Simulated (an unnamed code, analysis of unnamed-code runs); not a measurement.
# V_F (F centre) (0) in a 64-atom cell of LiF (Fm-3m)

How does the lattice of LiF (Fm-3m) respond to V_F (F centre) at charge 0, and which states lie at the filling edge? The model is a cell of 64 host atoms with 1 F taken out.

Main program and level: unnamed code; plane-wave PAW DFT, PBE; relaxation and single points of a defect supercell.

## (1) The starting structure

The cell holds 63 atoms: 32 Li and 31 F. Its edges and angles: a = 8.135 Å, b = 8.135 Å, c = 8.135 Å, α = 90.0°, β = 90.0°, γ = 90.0°. It derives from LiF (space group Fm-3m). Nearest the centre at fractional (0.250, 0.500, 0.500): Li12 at 2.03 Å, Li27 at 2.03 Å, Li28 at 2.03 Å, Li19 at 2.03 Å, Li25 at 2.03 Å, Li56 at 2.03 Å, F14 at 2.88 Å, F8 at 2.88 Å.

Coordinates:

```xyz
63
Lattice="8.1350 0.0000 0.0000 0.0000 8.1350 0.0000 0.0000 0.0000 8.1350" Properties=species:S:1:pos:R:3 pbc="T T T"
Li    0.0000    0.0000    0.0000
Li    0.0000    2.0337    2.0337
Li    2.0337    0.0000    2.0337
Li    2.0337    2.0337    0.0000
F     0.0000    0.0000    2.0337
F     0.0000    2.0337    0.0000
F     2.0337    0.0000    0.0000
F     2.0337    2.0337    2.0337
Li    0.0000    0.0000    4.0675
Li    0.0000    2.0337    6.1012
Li    2.0337    0.0000    6.1012
Li    2.0337    2.0337    4.0675
F     0.0000    0.0000    6.1012
F     0.0000    2.0337    4.0675
F     2.0337    0.0000    4.0675
F     2.0337    2.0337    6.1012
Li    0.0000    4.0675    0.0000
Li    0.0000    6.1012    2.0337
Li    2.0337    4.0675    2.0337
Li    2.0337    6.1012    0.0000
F     0.0000    4.0675    2.0337
F     0.0000    6.1012    0.0000
F     2.0337    4.0675    0.0000
F     2.0337    6.1012    2.0337
Li    0.0000    4.0675    4.0675
Li    0.0000    6.1012    6.1012
Li    2.0337    4.0675    6.1012
Li    2.0337    6.1012    4.0675
F     0.0000    4.0675    6.1012
F     0.0000    6.1012    4.0675
F     2.0337    6.1012    6.1012
Li    4.0675    0.0000    0.0000
Li    4.0675    2.0337    2.0337
Li    6.1012    0.0000    2.0337
Li    6.1012    2.0337    0.0000
F     4.0675    0.0000    2.0337
F     4.0675    2.0337    0.0000
F     6.1012    0.0000    0.0000
F     6.1012    2.0337    2.0337
Li    4.0675    0.0000    4.0675
Li    4.0675    2.0337    6.1012
Li    6.1012    0.0000    6.1012
Li    6.1012    2.0337    4.0675
F     4.0675    0.0000    6.1012
F     4.0675    2.0337    4.0675
F     6.1012    0.0000    4.0675
F     6.1012    2.0337    6.1012
Li    4.0675    4.0675    0.0000
Li    4.0675    6.1012    2.0337
Li    6.1012    4.0675    2.0337
Li    6.1012    6.1012    0.0000
F     4.0675    4.0675    2.0337
F     4.0675    6.1012    0.0000
F     6.1012    4.0675    0.0000
F     6.1012    6.1012    2.0337
Li    4.0675    4.0675    4.0675
Li    4.0675    6.1012    6.1012
Li    6.1012    4.0675    6.1012
Li    6.1012    6.1012    4.0675
F     4.0675    4.0675    6.1012
F     4.0675    6.1012    4.0675
F     6.1012    4.0675    4.0675
F     6.1012    6.1012    6.1012
```

Known beforehand: the electronic dielectric constant, 2.05, and the static one, 11.08, from a response run on this crystal (DFPT, PBE) at that run's own cell.

The cell's shortest repeat is 8.1 Å.

Spin is on, and the cell's moment is fixed at 1 μB.

## (2) Geometry, PBE

Each atom starts 0.05 Å or so off its site in a random direction: a symmetric start keeps its symmetry, and would miss off-centre moves and Jahn–Teller distortions. Forces are taken at the zone centre alone. The electron count is odd, so at least one spin is unpaired; this run locks the moment at 1 μB.

Contents of q0_M1.relax_smeared/input.yaml:

```yaml
crystal:
  lattice:
    - [4.06748282, 0.0, 0.0]
    - [0.0, 4.06748282, 0.0]
    - [0.0, 0.0, 4.06748282]
  atoms:
    - { symbol: Li, position: [0.0, 0.0, 0.0] }
    - { symbol: Li, position: [0.0, 0.5, 0.5] }
    - { symbol: Li, position: [0.5, 0.0, 0.5] }
    - { symbol: Li, position: [0.5, 0.5, 0.0] }
    - { symbol: F, position: [0.0, 0.0, 0.5] }
    - { symbol: F, position: [0.0, 0.5, 0.0] }
    - { symbol: F, position: [0.5, 0.0, 0.0] }
    - { symbol: F, position: [0.5, 0.5, 0.5] }
  supercell: [2, 2, 2]
  defects: [{ vacancy: 30 }]
basis:
  ecutwfc: 420
  xc_grid: 2
hamiltonian:
  xc: pbe
kpoints:
  mp_grid: { grid: [1, 1, 1] }
magnetization:
  spin_polarized: true
  initial_magnetization: 1
  spin_locking: { lock_magnetization: hard }
scf:
  occupations: { method: fermi_dirac, width: 0.01 }
  max_iter: 80
output:
  forces: true
  charged_corrections: { epsilon: 2.05, static_epsilon: 11.08 }
relax:
  f_tol: 0.01
  max_steps: 80
  random_displacement: { amplitude: 0.05, seed: 7 }
checkpoint:
  write: "../q0_M1.relax_smeared.run"
  compress: false
  write_wavefunctions: true
  write_every: 100000
```

Run with:

```
> dft run input.yaml --threads 1 --pin off --max-ram 7536MiB --backend cpu --events-out ev --progress --plain --runs-dir out
```

Numbers of over 12 decimals in the logs are rounded to 6 here.

The program printed:

```text
[... repeated set-up lines and file paths are left out, and long positions are rounded to six places ...]
Engine: dft, x86_64-unknown-linux-gnu
Pseudopotentials: kind: paw
Pseudopotential: Li, paw, valence charge 3, recommended cutoff 420 eV (normal), Li.paw
Pseudopotential: F, paw, valence charge 7, recommended cutoff 420 eV (normal), F.paw
Functional definition: PBE
  parameter kappa = 0.804
  parameter beta = 0.066725
  exchange = pbe_x(kappa = kappa, mu = beta*pi^2/3)
  correlation = pbe_c(beta = beta)
Crystal: 63 atoms, lattice volume = 538.353 Å³
Basis set: ecut = 420 eV, 10443 PW (Γ), exchange–correlation on 120×120×120 points (8 copies of the dense FFT grid, shifted against one another)
Bands: 220, of which v1, the nominal top of the filled ones, is band 157 counted from 1 (156 counted from 0)
Symmetry: 1 space group operations
k-points: 1
Non-local potential: Li, projectors of the file, l = 0: 3, l = 1: 2, l = 2: 1
Non-local potential: F, projectors of the file, l = 0: 2, l = 1: 2, l = 2: 1
PAW form: soft (Blöchl's): semilocal exchange-correlation on the pseudo side does not see the compensation charge
PAW one-centre angular grid: Li, 110 points (default); XC on 64 Gauss nodes
PAW one-centre angular grid: F, 110 points (default); XC on 64 Gauss nodes
Initial density: superposition of atomic densities (chi_scale 0.1, normalization cell, long waves kept (reshape's long-wave potential 0.35 eV rms))
Starting moments: Σ|m| = 1 μB on 63 of 63 sites
Initial wavefunctions: pseudopotential atomic-orbital guess
Functional: x = pbe(κ = 0.804, μ = 0.219515), c = pbe(β = 0.066725)
SCF iter   1: F=—  HF=-31704.365930 eV  |F-HF|=—  |Δ(HF+E_count)|=         —  Δρ=3.06e-2 (↑2.85e-2 ↓3.06e-2)  dr2=1.11e1  dr2_m=9.47e-2  M=1.000 μB ∫|m|=1.023 μB  β_m=0.30  ethr=3.10e-3  ⟨swp⟩=5.0  Hψ=1718  notcnv=0  defer=58
preconditioner: auto → Resta (q_TF=auto, 2.493 Å⁻¹)  ε∞=2.8  [insulator: Δε(μ)=3.742 eV  Ē_g=18.926 eV  σ=0.010 eV  W_gap=1.00  n_scr=146 (ndim 8)  ℏωp=25.3 eV  f_vac=0.000  D(μ)=0.00/eV (n_scr^D=0)  ε∞_Penn≈2.8]
spin=Collinear: Resta preconditioning applied to the charge; magnetization (m = ρ↑ − ρ↓) channel mixes plain (no charge-response kernel on spin).
SCF iter   2: F=—  HF=-31704.138496 eV  |F-HF|=—  |Δ(HF+E_count)|=   2.27e-1  Δρ=2.13e-2 (↑1.96e-2 ↓2.13e-2)  dr2=5.35e0  dr2_m=5.16e-2  M=1.000 μB ∫|m|=1.021 μB  β_m=0.60  ethr=3.10e-3  ⟨swp⟩=2.0  Hψ=515  notcnv=0  defer=118
SCF iter   3: F=—  HF=-31704.439549 eV  |F-HF|=—  |Δ(HF+E_count)|=   3.01e-1  Δρ=6.16e-3 (↑6.16e-3 ↓6.10e-3)  dr2=5.28e-1  dr2_m=1.13e-3  M=1.000 μB ∫|m|=1.016 μB  β_m=0.60  ethr=1.71e-3  ⟨swp⟩=4.0  Hψ=842  notcnv=0  defer=114
SCF iter   4: F=—  HF=-31704.410132 eV  |F-HF|=—  |Δ(HF+E_count)|=   2.94e-2  Δρ=1.28e-3 (↑1.17e-3 ↓1.28e-3)  dr2=1.55e-2  dr2_m=2.48e-4  M=1.000 μB ∫|m|=1.015 μB  β_m=0.80  ethr=1.69e-4  ⟨swp⟩=3.5  Hψ=587  notcnv=0  defer=110
SCF iter   5: F=—  HF=-31704.453523 eV  |F-HF|=—  |Δ(HF+E_count)|=   4.34e-2  Δρ=2.95e-4 (↑2.88e-4 ↓2.95e-4)  dr2=1.21e-3  dr2_m=3.69e-6  M=1.000 μB ∫|m|=1.014 μB  β_m=0.78  ethr=4.96e-6  ⟨swp⟩=3.5  Hψ=654  notcnv=0  defer=110
SCF iter   6: F=—  HF=-31704.454200 eV  |F-HF|=—  |Δ(HF+E_count)|=   6.77e-4  Δρ=1.43e-4 (↑1.43e-4 ↓1.40e-4)  dr2=2.51e-4  dr2_m=4.33e-7  M=1.000 μB ∫|m|=1.014 μB  β_m=0.69  ethr=3.86e-7  ⟨swp⟩=2.5  Hψ=704  notcnv=0  defer=110
SCF iter   7: F=—  HF=-31704.454164 eV  |F-HF|=—  |Δ(HF+E_count)|=   3.60e-5  Δρ=2.23e-5 (↑2.23e-5 ↓1.91e-5)  dr2=6.26e-6  dr2_m=1.64e-7  M=1.000 μB ∫|m|=1.014 μB  β_m=0.85  ethr=8.02e-8  ⟨swp⟩=2.0  Hψ=583  notcnv=0  defer=110
SCF iter   8: F=-31704.454168 eV  HF=-31704.454168 eV  |F-HF|=2.06e-7  |Δ(HF+E_count)|=   3.45e-6  Δρ=6.16e-6 (↑5.95e-6 ↓6.16e-6)  dr2=6.13e-7  dr2_m=3.28e-9  M=1.000 μB ∫|m|=1.014 μB  ethr=7.99e-10  ⟨swp⟩=3.0  Hψ=1054  notcnv=0
SCF 1 converged in 8 iterations: F = -31704.454168 eV  dr2 = 6.13e-7
  greatest PAW one-centre occupation: 1.000 electrons in one spin orbital (limit 2), on the Li atom at site 55 (counted from 0), in its partial waves of l = 0
relax step   1: F+E_penalty+E_count = -31704.45416756 eV  Δ(F+E_penalty+E_count) = +0.000e0 eV  max|allowed force component| = 3.364e-1 eV/Å  Δτ_max = 0.0000 Å  (8 SCF iters, dr2 threshold 2.50e-6 eV, accepted)
[... the SCF cycles and remarks between the steps are left out from here to the last step ...]
relax step   2: F+E_penalty+E_count = -31704.64316915 eV  Δ(F+E_penalty+E_count) = -1.890e-1 eV  max|allowed force component| = 2.090e-1 eV/Å  Δτ_max = 0.0579 Å  (6 SCF iters, dr2 threshold 7.07e-6 eV, accepted)
relax step   3: F+E_penalty+E_count = -31704.77369994 eV  Δ(F+E_penalty+E_count) = -1.305e-1 eV  max|allowed force component| = 1.119e-2 eV/Å  Δτ_max = 0.0562 Å  (6 SCF iters, dr2 threshold 2.73e-6 eV, accepted)
SCF iter   1: F=—  HF=-31704.772905 eV  |F-HF|=—  |Δ(HF+E_count)|=         —  Δρ=1.73e-4 (↑1.58e-4 ↓1.73e-4)  dr2=2.40e-4  dr2_m=6.22e-7  M=1.000 μB ∫|m|=1.013 μB  β_m=0.30  ethr=8.93e-7  ⟨swp⟩=4.0  Hψ=950  notcnv=0  defer=110
SCF iter   2: F=—  HF=-31704.772944 eV  |F-HF|=—  |Δ(HF+E_count)|=   3.94e-5  Δρ=1.24e-4 (↑1.14e-4 ↓1.24e-4)  dr2=1.34e-4  dr2_m=3.37e-7  M=1.000 μB ∫|m|=1.013 μB  β_m=0.65  ethr=7.68e-8  ⟨swp⟩=1.0  Hψ=506  notcnv=0  defer=110
SCF iter   3: F=—  HF=-31704.772987 eV  |F-HF|=—  |Δ(HF+E_count)|=   4.28e-5  Δρ=1.33e-5 (↑1.32e-5 ↓1.33e-5)  dr2=2.56e-6  dr2_m=8.45e-10  M=1.000 μB ∫|m|=1.013 μB  β_m=0.64  ethr=4.29e-8  ⟨swp⟩=2.5  Hψ=562  notcnv=0  defer=110
SCF iter   4: F=—  HF=-31704.773992 eV  |F-HF|=—  |Δ(HF+E_count)|=   1.00e-3  Δρ=6.35e-6 (↑6.17e-6 ↓6.35e-6)  dr2=3.99e-7  dr2_m=5.42e-10  M=1.000 μB ∫|m|=1.013 μB  β_m=0.75  ethr=8.17e-10  ⟨swp⟩=2.0  Hψ=575  notcnv=0  defer=110
SCF iter   5: F=-31704.773992 eV  HF=-31704.773992 eV  |F-HF|=1.87e-8  |Δ(HF+E_count)|=   2.66e-7  Δρ=1.34e-6 (↑1.28e-6 ↓1.34e-6)  dr2=2.48e-8  dr2_m=4.06e-11  M=1.000 μB ∫|m|=1.013 μB  ethr=3.19e-11  ⟨swp⟩=3.0  Hψ=1074  notcnv=0
SCF 4 converged in 5 iterations: F = -31704.773992 eV  dr2 = 2.48e-8
relax step   4: F+E_penalty+E_count = -31704.77399179 eV  Δ(F+E_penalty+E_count) = -2.919e-4 eV  max|allowed force component| = 1.370e-3 eV/Å  Δτ_max = 0.0029 Å  (5 SCF iters, accepted)
NSCF: frozen V_eff on 1 k-points
the band table was solved once a step of the walk had ended and its energy, with any forces and stress, was formed, with the checks that follow a solve (1988 applications of the Hamiltonian). They found nothing against the state; [...]
SCF converged after 5 iterations
Magnetization: 1.0000 μB (157.0000 up, 156.0000 down)
Absolute magnetization: 1.0139 μB (∫|ρ↑−ρ↓|, with the PAW one-centre terms)
Spin contamination: 0.0006 ħ² per cell (⟨S²⟩ above its minimum at these occupations)
Per-site moments (μB) at R_I (Å): [(9.669099963103926e-5, 0.837626), (0.000199309, 0.837514), (0.000397959, 0.834385), [... 60 left out ...]
Free energy (F): -31704.773992 eV
Harris-Foulkes:  -31704.773992 eV  (|F-HF|=1.87e-8)
Internal energy: -31704.773992 eV  (E = F + TS)
E sigma→0 (E₀):  -31704.773992 eV
Fermi energy:    7.252344 (↑ 8.092929, ↓ 4.328008) eV
--- Per-component energies (eV) ---
  E_band       = -3834.811362
  E_kinetic    = 7161.612740
  E_local      = -20833.564975  (includes V_loc(G=0)·N_el)
  E_nonlocal   = 1216.345964
  E_hartree    = 7372.320686
  E_xc         = -2854.993598
  E_vxc        = -3662.011637  (∫ρ·V_xc dr)
  E_paw        = -6895.258919  (= ΣΔE_a)
  E_vpaw       = -2461.905538  (= ΣTr[D̂ρ^β])
  E_aug_tail   = 0.069322  (compensation charges beyond the density's cutoff)
  E_ewald      = -16871.305211
  E_smearing   = -0.000000  (= −TS)
  E_closure    = -0.000000  (closes the sum)
  Σ components = -31704.773992   (vs F -31704.773992, Δ=0.00e0)
--- Forces (eV/Å), atoms counted from 1 ---
  atom   1  Li     0.00005357     0.00009971     0.00015376
  atom   2  Li     0.00039718     0.00051970     0.00069370
  [... 5 atoms left out ...]
  atom   8  F     -0.00010530    -0.00095781    -0.00101485
  [... 3 atoms left out ...]
  atom  12  Li     0.00006716     0.00123702     0.00025659
  [... 1 atom left out ...]
  atom  14  F     -0.00098055    -0.00095469    -0.00033383
  [... 4 atoms left out ...]
  atom  19  Li    -0.00020808    -0.00004042     0.00128621
  [... 4 atoms left out ...]
  atom  24  F     -0.00013665     0.00097003    -0.00082604
  atom  25  Li     0.00100041     0.00023432     0.00006553
  [... 1 atom left out ...]
  atom  27  Li    -0.00000540     0.00015833    -0.00136432
  atom  28  Li    -0.00007058    -0.00091748     0.00000157
  [... 2 atoms left out ...]
  atom  31  F      0.00004802     0.00091103     0.00099892
  [... 24 atoms left out ...]
  atom  56  Li    -0.00104094     0.00010472     0.00019888
  [... 7 atoms left out ...]
  max |Σ_I F_I| component: 1.62e-3 eV/Å
--- Band table (eV) ---
  k-point 0 ↑: bands = ["-40.3386", "-40.3127", "-40.3126", "-40.3047", [... 212 left out ...] "17.7447", "17.7883", "17.7883", "17.7883"]
  k-point 0 ↓: bands = ["-40.3368", "-40.3112", "-40.3112", "-40.3037", [... 212 left out ...] "17.7480", "17.7931", "17.7932", "17.7932"]
--- Relaxed structure (4 steps of the walk, 4 accepted, 0 SCFs on fresh bases) ---
  F+E_penalty+E_count = -31704.77399179 eV   max|allowed force component| = 1.370e-3 eV/Å
  atoms:
    - { symbol: Li, position: [0.000134, -0.000761, -0.000161] }
    - { symbol: Li, position: [0.000948, 0.249664, 0.250261] }
    [... 5 atoms left out ...]
    - { symbol: F, position: [0.250523, 0.248361, 0.248967] }
    [... 3 atoms left out ...]
    - { symbol: Li, position: [0.250518, 0.243029, 0.499833] }
    [... 1 atom left out ...]
    - { symbol: F, position: [-0.000360, 0.248364, 0.499856] }
    [... 4 atoms left out ...]
    - { symbol: Li, position: [0.250533, 0.499245, 0.243627] }
    [... 4 atoms left out ...]
    - { symbol: F, position: [0.250527, 0.750124, 0.248961] }
    - { symbol: Li, position: [-0.005678, 0.499228, 0.499851] }
    [... 1 atom left out ...]
    - { symbol: Li, position: [0.250519, 0.499229, 0.756069] }
    - { symbol: Li, position: [0.250525, 0.755439, 0.499856] }
    [... 2 atoms left out ...]
    - { symbol: F, position: [0.250519, 0.750128, 0.750732] }
    [... 24 atoms left out ...]
    - { symbol: Li, position: [0.506726, 0.499237, 0.499839] }
    [... 7 atoms left out ...]
```

Elapsed: 20 s, on 1 thread of AMD EPYC 9R45, shared host; peak memory 1 GiB.

Step by step:

```tsv
step	energy less that of the first step (eV)	largest force component (eV/Å)
1	0.0000	0.3364
2	-0.1890	0.2090
3	-0.3195	0.0112
4	-0.3198	0.0014
```

The atoms that moved most (Å, from the sites as typed, ahead of the random displacement, the mean shift of all atoms taken out):

```tsv
atom	dx	dy	dz	length
Li19	0.000	0.000	-0.051	0.051
Li27	0.000	0.000	0.051	0.051
Li12	0.000	-0.051	0.000	0.051
Li56	0.050	0.000	0.000	0.050
Li25	-0.050	0.000	0.000	0.050
Li28	0.000	0.050	0.000	0.050
Li4	0.000	-0.011	0.000	0.011
Li50	0.000	0.000	-0.011	0.011
```

The largest force component ends at 0.0014 eV/Å, within the tolerance of 0.01 eV/Å. The energy fell by 0.32 eV, counted from the randomly displaced start.

The atoms nearest to the centre after the run:

```tsv
atom	distance (Å)
Li28	2.078
Li25	2.080
Li27	2.083
Li19	2.086
Li56	2.088
Li12	2.090
F30	2.879
F31	2.881
F29	2.882
F24	2.883
F21	2.884
F61	2.885
F14	2.888
F60	2.888
F16	2.890
F52	2.890
```

[end of part 1 of 2]

[Logs are printed without paths, hosts, clocks, repeated set-up lines and the standing remarks that a program may print on its own settings, such as how far it seeks lower states.]

[Hosts, paths, dates, database ids (printed as entryN), source tags and the programs' standing remarks are cut or masked in the printed files.]

[A defect's name tells the site on which it was built; relaxed atoms can leave that site.]

[For some hosts the program warned that the k-mesh of the response run may be too coarse for force constants and the static dielectric constant; such warnings are not shown here.]
